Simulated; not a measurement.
# Monolayer GdBr: surface electronic structure, part 4 of 4

Wanted: the bands by layer, the work function or ionisation potential, and valence spectra of monolayer GdBr.

DFT, PBEsol+U, plane-wave PAW, default files, scalar-relativistic (the session's first sound run).

So far, work function, upper face (eV): step 5 (with spin–orbit coupling) 4.39.

In doubt: too few empty bands were carried (step 6), so the values of those runs are not to be relied on.

### Step 6. A slab without images along the normal

This step: DFT, PBEsol+U, plane-wave PAW, default files, scalar-relativistic.

Cutting the Coulomb interaction along the normal removes the images by another route.

The input, input.yaml:

```yaml
crystal:
  lattice:
    - [3.7136286707, 3.0e-10, 0.0]
    - [-1.8568143356, 3.2160967689, 0.0]
    - [0.0, 0.0, 21.685979128]
  atoms:
    - { symbol: Br, position: [0.6666666667, 0.3333333333, 0.6552486163] }
    - { symbol: Gd, position: [0.3333333333, 0.6666666667, 0.5650025549], spin: 7.0 }
    - { symbol: Gd, position: [0.6666666667, 0.3333333333, 0.4349974451], spin: 7.0 }
    - { symbol: Br, position: [0.3333333333, 0.6666666667, 0.3447513837] }
  periodic: [true, true, false]
magnetization:
  spin_polarized: true
kpoints:
  mp_grid: { grid: [12, 12, 1] }
scf:
  occupations: { method: fermi_dirac, width: 0.05 }
  n_extra_bands: 8
hamiltonian:
  xc: pbesol
  pseudopotentials: { kind: paw }
  hubbard: [{ species: Gd, l: f, u_eff: 6 }]
output:
  forces: true
  write_potential: true
  volumetric_format: []
  dos:
    projected: true
    de: 0.05
    e_range: [-30, 12]
    method: { smearing: { sigma: 0.15, scheme: gaussian } }
```

The run is started by

```console
dft run input.yaml --threads 4 --pin off --max-ram 8192MiB --backend cpu --events-out ev --progress --plain --runs-dir out
```

Numbers of over 12 decimals in the logs are rounded to 6 here.

The log of the run:

```text
Warning: crystal.periodic: the lattice vector that does not repeat stood 0.000° off the slab's normal, 21.686 Å along it as the deck builds it. The run solves the slab on a vector along the normal, 37.267 Å long, with every atom where it was (on the deck's vector they left 14.95 Å outside them, and the widest stretch free of ions among them is 2.82 Å). A fractional position that the run reports is one of the run's ce [...]
[...]
crystal.periodic: the lattice vector that does not repeat stood 0.000° off the slab's normal, 21.686 Å along it as the deck builds it. The run solves the slab on a vector along the normal, 37.267 Å long, with every atom where it was (on the deck's vector they left 14.95 Å outside them, and the widest stretch free of ions among them is 2.82 Å). A fractional position that the run reports is one of the run's cell, which [...]
[...]
Crystal: 4 atoms, lattice volume = 445.093 Å³
Basis set: ecut = 420 eV, 8729 PW (Γ), exchange–correlation on 50×50×500 points (8 copies of the dense FFT grid, shifted against one another)
Bands: 33, of which v1, the nominal top of the filled ones, is band 25 counted from 1 (24 counted from 0)
Symmetry: 12 space group operations
[...]
k-points: 19 of 144
[...]
Starting moments: Σ|m| = 14 μB on 2 of 4 sites
[...]
SCF iter   1: F=—  HF=-23931.538517 eV  |F-HF|=—  |Δ(HF+E_count)|=         —  Δρ=2.15e-2 (↑7.44e-3 ↓2.15e-2)  dr2=2.93e0  dr2_m=6.61e-1  M=15.149 μB ∫|m|=15.202 μB  β_m=0.30  ethr=3.10e-3  ⟨swp⟩=12.4  Hψ=8708  notcnv=0
[...]
SCF iter  12: F=-23933.446613 eV  HF=-23933.446613 eV  |F-HF|=2.63e-9  |Δ(HF+E_count)|=   5.63e-7  Δρ=1.77e-6 (↑1.34e-6 ↓1.77e-6)  dr2=3.45e-8  dr2_m=5.36e-9  M=15.638 μB ∫|m|=15.727 μB  ethr=2.00e-10  ⟨swp⟩=25.5  Hψ=16848  notcnv=0
SCF 1 converged in 12 iterations: F = -23933.446613 eV  dr2 = 3.45e-8
[...]
SCF converged after 12 iterations
Magnetization: 15.6381 μB (32.8190 up, 17.1810 down)
Absolute magnetization: 15.7270 μB (∫|ρ↑−ρ↓|, with the PAW one-centre terms)
[...]
Per-site moments (μB) at R_I (Å): [(-0.011117, 1.197469), (7.286573, 1.197469), (7.286573, 1.197469), (-0.011117, 1.197469)]
Free energy (F): -23933.446613 eV
[...]
Internal energy: -23933.431692 eV  (E = F + TS)
E sigma→0 (E₀):  -23933.439152 eV
Entropy (-TS):   -0.014921 eV (-3.730 meV/atom)
Fermi energy:    -4.403687 eV
[...]
--- Forces (eV/Å), atoms counted from 1 ---
  atom   1  Br     0.00000000    -0.00000000     0.05944906
  atom   2  Gd     0.00000000    -0.00000000     0.04938241
  atom   3  Gd    -0.00000000     0.00000000    -0.04938241
  atom   4  Br    -0.00000000     0.00000000    -0.05944906
  max |Σ_I F_I| component: 2.78e-17 eV/Å
--- Band table (eV; the first three rows and the last of 38) ---
  k-point 0 ↑: bands = [... 21 lower, -12.8399, -12.8382, -12.8348, -10.0553, -9.6424, -7.5161, -7.5161, -7.4665, ... 4 higher]
  k-point 1 ↑: bands = [... 21 lower, -12.8433, -12.8420, -12.8381, -9.9574, -9.5743, -7.8366, -7.7089, -7.5483, ... 4 higher]
  k-point 2 ↑: bands = [... 21 lower, -12.8561, -12.8521, -12.8386, -9.6998, -9.4022, -8.4504, -8.2807, -7.6385, ... 4 higher]
  k-point 18 ↓: bands = [... 21 lower, -1.8181, -1.8181, -1.6734, -1.6734, -1.6209, -1.5671, -1.5671, -1.5625, ... 4 higher]
  the weakly bound empty levels are not read free of the cell's end (hubbard_term)
Occupation matrices written to <dir>
```

Wall time 18 s (4 threads of Arm Neoverse V2, shared host); peak memory 1.2 GiB; 67 s of CPU time.

This step gave:

- free energy: -23933.4466 eV
- energy at zero smearing: -23933.4392 eV
- smearing term TS: 0.01492 eV
- Fermi energy: -4.404 eV
- magnetization: 15.64 μB
- absolute magnetization: 15.73 μB
- symmetry operations: 12
- work function, upper face: 4.404 eV
- work function, lower face: 4.404 eV

The DOS has structure finer than the step of the table below, so its rows give means over 1 eV, whole bins alone (the curve runs from -25.4 to -1.38 eV). Peaks (eV: height): total -23.1: 12.2, -20.7: 10.3, -15.9: 10.2, -8.5: 48.7; Gd 4f -8.5: 48.6; Br 4p -5.2: 4.17, -4.5: 7.39, -3.7: 4.12; Gd 5d -15.9: 0.777, -5.3: 0.603, -4.5: 1.05, -3.7: 0.525; Gd 6s -21.0: 0.0632, -16.1: 0.404, -5.1: 0.401, -1.9: 0.359.

* holds the states left over by the projection beside any projected weight of its own. Table of DOS by E, zero at the Fermi level; means over each step; 7 of 8 lines; values in states/eV/cell:

| E (eV) | total | Gd 4f | Br 4p | Gd 5d | Gd 6s | Gd 6p* | Br 4s |
| --- | --- | --- | --- | --- | --- | --- | --- |
| -24 | 0.396 | 0 | 0.00264 | 0.00389 | 0.00221 | 0 | 0.00229 |
| -23 | 5.60 | 4.4e-4 | 0.0245 | 0.0372 | 0.0201 | 0 | 0.0143 |
| -22 | 2.8e-4 | 0 | 0 | 2.3e-6 | 1.0e-6 | 0 | 0 |
| -21 | 5.24 | 3.0e-4 | 0.0355 | 0.0501 | 0.0304 | 0 | 0.0430 |
| -20 | 0.763 | 0 | 0.00315 | 0.00341 | 0.00121 | 0 | 0.00112 |
| -19 | 0 | 0 | 0 | 0 | 0 | 0 | 0 |
| -18 | 0 | 0 | 0 | 0 | 0 | 0 | 0 |
| -17 | 0.00177 | 0 | 0 | 3.8e-5 | 2.3e-4 | 3.0e-5 | 0.00147 |
| -16 | 3.99 | 0.00609 | 0.00705 | 0.274 | 0.172 | 0.0903 | 3.44 |
| -15 | 0.0117 | 0 | 8.5e-6 | 9.7e-4 | 1.1e-4 | 2.8e-4 | 0.0103 |
| -14 | 0 | 0 | 0 | 0 | 0 | 0 | 0 |
| -13 | 0 | 0 | 0 | 0 | 0 | 0 | 0 |
| -12 | 0 | 0 | 0 | 0 | 0 | 0 | 0 |
| -11 | 0 | 0 | 0 | 0 | 0 | 0 | 0 |
| -10 | 0 | 0 | 0 | 0 | 0 | 0 | 0 |
| -9 | 6.49 | 6.48 | 0.00972 | 0.00207 | 6.4e-4 | 0.00135 | 0.00207 |
| -8 | 7.51 | 7.49 | 0.01000 | 0.00227 | 6.5e-4 | 0.00150 | 0.00238 |
| -7 | 0 | 0 | 0 | 0 | 0 | 0 | 0 |
| -6 | 0.490 | 0.00130 | 0.382 | 0.0618 | 0.0373 | 0.00540 | 0.00233 |
| -5 | 5.05 | 0.0164 | 4.03 | 0.574 | 0.316 | 0.0648 | 0.0549 |
| -4 | 5.00 | 0.0178 | 4.21 | 0.566 | 0.105 | 0.0562 | 0.0441 |
| -3 | 1.46 | 0.00776 | 1.28 | 0.158 | 0.00671 | 0.00964 | 0.00102 |
| -2 | 0.592 | 4.0e-4 | 0.165 | 0.176 | 0.214 | 0.0313 | 0.00572 |

Simulated valence spectra by photon energy, shown to 13 eV, since a deeper line would dwarf them at some energies; the 100 % can be that line's tail at the edge; this run's widths, added to any smearing of the DOS itself: Gaussian 0.3 eV, Lorentzian 0.1 eV. Intensity against binding energy, zero at the Fermi level; values in % of the maximum within 13 eV:

| binding energy (eV) | 21.2 eV | 40.8 eV | 1486.7 eV | 5950 eV |
| --- | --- | --- | --- | --- |
| -1.0 | 0.411 | 0.189 | 0.0399 | 0.198 |
| -0.5 | 0.951 | 0.446 | 0.0778 | 0.406 |
| 0.0 | 13.2 | 6.43 | 0.904 | 4.92 |
| 0.5 | 29.6 | 14.3 | 2.02 | 11.4 |
| 1.0 | 38.7 | 18.2 | 2.66 | 15.5 |
| 1.5 | 13.6 | 6.05 | 1.03 | 6.53 |
| 2.0 | 7.24 | 2.63 | 0.624 | 4.34 |
| 2.5 | 2.31 | 0.713 | 0.215 | 1.27 |
| 3.0 | 17.3 | 4.44 | 1.42 | 8.36 |
| 3.5 | 56.7 | 14.4 | 4.60 | 27.3 |
| 4.0 | 54.3 | 13.9 | 4.44 | 26.8 |
| 4.5 | 97.8 | 25.2 | 8.08 | 49.9 |
| 5.0 | 60.5 | 15.7 | 5.04 | 31.2 |
| 5.5 | 40.3 | 10.5 | 3.37 | 20.4 |
| 6.0 | 3.80 | 1.14 | 0.448 | 2.08 |
| 6.5 | 0.974 | 0.481 | 0.299 | 0.739 |
| 7.0 | 0.573 | 0.552 | 0.445 | 0.710 |
| 7.5 | 0.459 | 1.07 | 0.998 | 1.19 |
| 8.0 | 1.16 | 7.99 | 7.94 | 8.08 |
| 8.5 | 11.4 | 96.8 | 96.8 | 96.8 |
| 9.0 | 0.897 | 6.50 | 6.46 | 6.58 |
| 9.5 | 0.226 | 0.963 | 0.926 | 1.05 |
| 10.0 | 0.144 | 0.434 | 0.400 | 0.520 |
| 10.5 | 0.109 | 0.260 | 0.228 | 0.353 |
| 11.0 | 0.0876 | 0.182 | 0.150 | 0.284 |
| 11.5 | - | 0.140 | 0.109 | 0.257 |
| 12.0 | - | 0.117 | 0.0852 | 0.253 |
| 12.5 | - | 0.104 | 0.0711 | 0.270 |

The planar mean, electrostatic potential oscillates, so the rows of the table below give means over windows of 1 Å about each position, cut where the curve ends. Its maxima inside the range that stand out by 2 % of the span (Å: eV): 8.3: -2.75, 10.9: 0.725, 13.3: -2.94. Its minima: 7.5: -10.5, 9.4: -12.5, 12.2: -12.5, 14.2: -10.6.

From the Fermi level. Table of planar mean, electrostatic potential by z; means over each step:

| z (Å) | planar mean, electrostatic potential (eV) |
| --- | --- |
| 0 | 4.40 |
| 1 | 4.40 |
| 2 | 4.40 |
| 3 | 4.40 |
| 4 | 4.40 |
| 5 | 4.38 |
| 6 | 3.77 |
| 7 | -4.74 |
| 8 | -6.43 |
| 9 | -9.20 |
| 10 | -7.09 |
| 11 | -0.613 |
| 12 | -10.2 |
| 13 | -6.40 |
| 14 | -8.44 |
| 15 | -0.752 |
| 16 | 4.18 |
| 17 | 4.39 |
| 18 | 4.40 |
| 19 | 4.40 |
| 20 | 4.40 |
| 21 | 4.40 |
| 22 | 4.40 |
| 23 | 4.40 |
| 24 | 4.40 |
| 25 | 4.40 |
| 26 | 4.40 |
| 27 | 4.40 |
| 28 | 4.40 |
| 29 | 4.40 |
| 30 | 4.40 |
| 31 | 4.40 |
| 32 | 4.40 |
| 33 | 4.40 |
| 34 | 4.40 |
| 35 | 4.40 |
| 36 | 4.40 |
| 37 | 4.40 |

Spectra as before, but with a recipe of its own (widths, and in some runs the light), which changes peak heights and what is resolved: Gaussian 0.3 eV, Lorentzian 0.1 eV plus 0 times the binding energy, unpolarised light, analyser at 54.7°, emission 0° from the normal, Fermi edge at 300 K; some photon energies differ too.

The two runs compared:

| quantity | this run | base run | difference |
| --- | --- | --- | --- |
| DOS at the Fermi level (states/eV/cell) | 1.7554 | 1.7552 | 2.0e-4 |

The work function move by 0.00 eV at most against the base run, and the converged energy is the same to the last digits.

### Step 7. Spin texture

This step: DFT, PBEsol+U, plane-wave PAW, default files, with spin-orbit coupling.

With spinors each state has a spin direction, which spin-resolved photoemission measures; a small grid round the zone centre shows its winding.

The input, input.yaml:

```yaml
crystal:
  lattice:
    - [3.7136286707, 3.0e-10, 0.0]
    - [-1.8568143356, 3.2160967689, 0.0]
    - [0.0, 0.0, 21.685979128]
  atoms:
    - { symbol: Br, position: [0.6666666667, 0.3333333333, 0.6552486163] }
    - { symbol: Gd, position: [0.3333333333, 0.6666666667, 0.5650025549], spin: 7.0, spin_axis: [0, 0, 1] }
    - { symbol: Gd, position: [0.6666666667, 0.3333333333, 0.4349974451], spin: 7.0, spin_axis: [0, 0, 1] }
    - { symbol: Br, position: [0.3333333333, 0.6666666667, 0.3447513837] }
magnetization:
  noncollinear: true
  spin_orbit: true
kpoints:
  mp_grid: { grid: [12, 12, 1] }
  band_path:
    path:
      - [-0.1477606, -0.0540841, 0.0]
      - [-0.1108204, -0.0725542, 0.0]
      - [-0.0738803, -0.0910243, 0.0]
      - [-0.0369401, -0.1094944, 0.0]
      - [0.0, -0.1279644, 0.0]
      - [0.0369401, -0.1464345, 0.0]
      # [... 73 more points ...]
      - [0.1108204, 0.0725542, 0.0]
      - [0.1477606, 0.0540841, 0.0]
    npoints: 1
scf:
  occupations: { method: fermi_dirac, width: 0.05 }
  n_extra_bands: 16
hamiltonian:
  xc: pbesol
  pseudopotentials: { kind: paw_fr }
  hubbard: [{ species: Gd, l: f, u_eff: 6 }]
output:
  forces: true
  write_potential: true
  volumetric_format: []
  fatbands: true
```

The log of the run:

```text
[...]
Crystal: 4 atoms, lattice volume = 259.004 Å³
Basis set: ecut = 420 eV, 5089 PW (Γ), exchange–correlation on 50×50×300 points (8 copies of the dense FFT grid, shifted against one another)
Bands: 66, of which v1, the nominal top of the filled ones, is band 50 counted from 1 (49 counted from 0)
Symmetry: 6 space group operations + 6 with time reversal
[...]
k-points: 19 of 144 (time reversal used)
Projection manifold: j_resolved (fully-relativistic pseudo-atomic orbitals)
[...]
Starting moments: Σ|m| = 14 μB on 2 of 4 sites
[...]
SCF iter   1: F=—  HF=-23949.329507 eV  |F-HF|=—  |Δ(HF+E_count)|=         —  Δρ=2.71e-1  dr2=3.57e0  dr2_m=4.34e1  ethr=3.10e-3  |M|=1.60e1 ∫|m|=1.62e1 μB  |m|>n=1.4e-1 m-floor=1.4e-1 τ_xc=7.2e-15 mc-row=1.4e-1  β_m=1.00  ⟨swp⟩=10.1  Hψ=7608  notcnv=0  defer=12
[...]
SCF iter  21: F=-23954.012978 eV  HF=-23954.012978 eV  |F-HF|=1.91e-8  |Δ(HF+E_count)|=   2.58e-7  Δρ=2.65e-6  dr2=3.30e-8  dr2_m=1.91e-9  ethr=1.01e-10  |M|=1.56e1 ∫|m|=1.56e1 μB  |m|>n=0.0e0 m-floor=0.0e0 τ_xc=5.4e-3 mc-row=0.0e0 uncertified=922  ⟨swp⟩=16.3  Hψ=11604  notcnv=0
SCF 1 converged in 21 iterations: F = -23954.012978 eV  dr2 = 3.30e-8
[...]
SCF converged after 21 iterations
Magnetization: |M| = 15.5557 μB,  M = (+0.0000, -0.0000, +15.5557) μB
Absolute magnetization: 15.6457 μB (∫|m|, with the PAW one-centre terms)
  site 0: m = (-0.0000, -0.0000, -0.0108) μB, |m| = 0.0108 μB  (R = 1.20 Å)
  site 1: m = (+0.0000, -0.0000, +7.2380) μB, |m| = 7.2380 μB  (R = 1.20 Å)
  site 2: m = (+0.0000, -0.0000, +7.2380) μB, |m| = 7.2380 μB  (R = 1.20 Å)
  site 3: m = (-0.0000, +0.0000, -0.0108) μB, |m| = 0.0108 μB  (R = 1.20 Å)
Free energy (F): -23954.012978 eV
[...]
Internal energy: -23953.996056 eV  (E = F + TS)
E sigma→0 (E₀):  -23954.004517 eV
Entropy (-TS):   -0.016922 eV (-4.230 meV/atom)
Fermi energy:    1.979210 eV
[...]
--- Hubbard shell moments (per corrected site; Tr N, ν in electrons; μ in μ_B) ---
[...]
--- Forces (eV/Å), atoms counted from 1 ---
  atom   1  Br     0.00000000    -0.00000000     0.04968862
  atom   2  Gd     0.00000000    -0.00000000     0.06056899
  atom   3  Gd    -0.00000000     0.00000000    -0.06056899
  atom   4  Br    -0.00000000     0.00000000    -0.04968862
  max |Σ_I F_I| component: 9.25e-18 eV/Å
--- Band table (eV; the first three rows and the last of 19) ---
  k-point 0: bands = [... 46 lower, -0.2694, 0.4843, 0.7810, 1.7117, 2.7524, 2.8921, 2.9848, 3.1790, ... 12 higher]
  k-point 1: bands = [... 46 lower, -0.1561, 0.5934, 0.8569, 1.8104, 2.6143, 2.7335, 2.9821, 3.2960, ... 12 higher]
  k-point 2: bands = [... 46 lower, -0.0484, 0.7688, 1.0365, 2.0596, 2.2529, 2.3445, 3.1418, 3.3735, ... 12 higher]
  k-point 18: bands = [... 46 lower, 0.9850, 1.1943, 1.3006, 1.8269, 2.6766, 2.7736, 3.0579, 3.2816, ... 12 higher]
Occupation matrices written to <dir>
```

Elapsed: 4.9 min, on 4 threads; peak memory 3.5 GiB.

Numbers from this step:

```yaml
free_energy: -23954.0130 eV
energy_at_zero_smearing: -23954.0045 eV
smearing_term_ts: 0.01692 eV
fermi_energy: 1.979 eV
magnetization: 15.56 μB
absolute_magnetization: 15.65 μB
symmetry_operations: 6
work_function_upper_face: 4.393 eV
work_function_lower_face: 4.393 eV
```

Band 52 along the map's middle row and column:

| kx (1/Å) | ky (1/Å) | E (eV) | <σx> | <σy> | <σz> |
| --- | --- | --- | --- | --- | --- |
| 0.00 | -0.25 | 0.55 | 0.00 | 0.00 | 0.99 |
| 0.00 | -0.19 | 0.70 | 0.00 | 0.00 | 0.99 |
| -0.25 | 0.00 | 0.59 | 0.00 | -0.01 | 0.99 |
| -0.19 | 0.00 | 0.72 | 0.00 | -0.01 | 0.99 |
| 0.19 | 0.00 | 0.72 | 0.00 | -0.01 | 0.99 |
| 0.25 | 0.00 | 0.59 | 0.00 | -0.01 | 0.99 |
| 0.00 | 0.19 | 0.70 | 0.00 | 0.00 | 0.99 |
| 0.00 | 0.25 | 0.55 | 0.00 | 0.00 | 0.99 |

Over the map, band 52 has a mean tangential spin of +0.00, a mean radial spin of +0.00 and a mean |σz| of 0.99, mostly out of the plane. Bands are counted by energy, so a crossing mixes characters, and in degenerate pairs only the sum is defined.

### Step 8. What came out

```
work function : 4.40 eV
```

What this shows: The Fermi level of monolayer GdBr lies 4.40 eV below the vacuum. At 21.2 eV the valence spectrum has its highest listed peaks within 10.8 eV at 3.6 eV (Br 4p), 4.5 eV (Br 4p) and 5.2 eV (Br 4p). At 1486.7 eV the valence spectrum has its highest listed peak within 13 eV at 8.5 eV (Gd 4f). The shell named is the one with most of the intensity, cross sections included, not always the one with most states there. In the main run, from 1486.7 eV towards hard X-rays the Br 4s share grows by 9 points, as its cross section falls more slowly with photon energy than those of the shells it gains on. With spin-orbit coupling on, the work function stays within 0.02 eV. With Coulomb interaction cut along the normal, the work function stays within 0.02 eV. The state is magnetic, reached from one typed start. The structure comes from a computed Materials Project entry, not from a measurement. Band theory can't give the multiplets or the screened and unscreened peaks that open f shells show in photoemission, so the f part is a rough guide. Small or evenly spaced maxima in the DOS and spectra can be ripples of the k-mesh.

[Logs are printed without paths, hosts, clocks, repeated set-up lines and the standing remarks that a program may print on its own settings, such as how far it seeks lower states.]

[Hosts, paths, dates, database ids (printed as entryN), source tags and the programs' standing remarks are cut or masked in the printed files.]

[Maps of the electrostatic potential energy from the program leave out the sawtooth potential of an applied field or a dipole correction, so their vacuum need not be flat; work functions include it.]
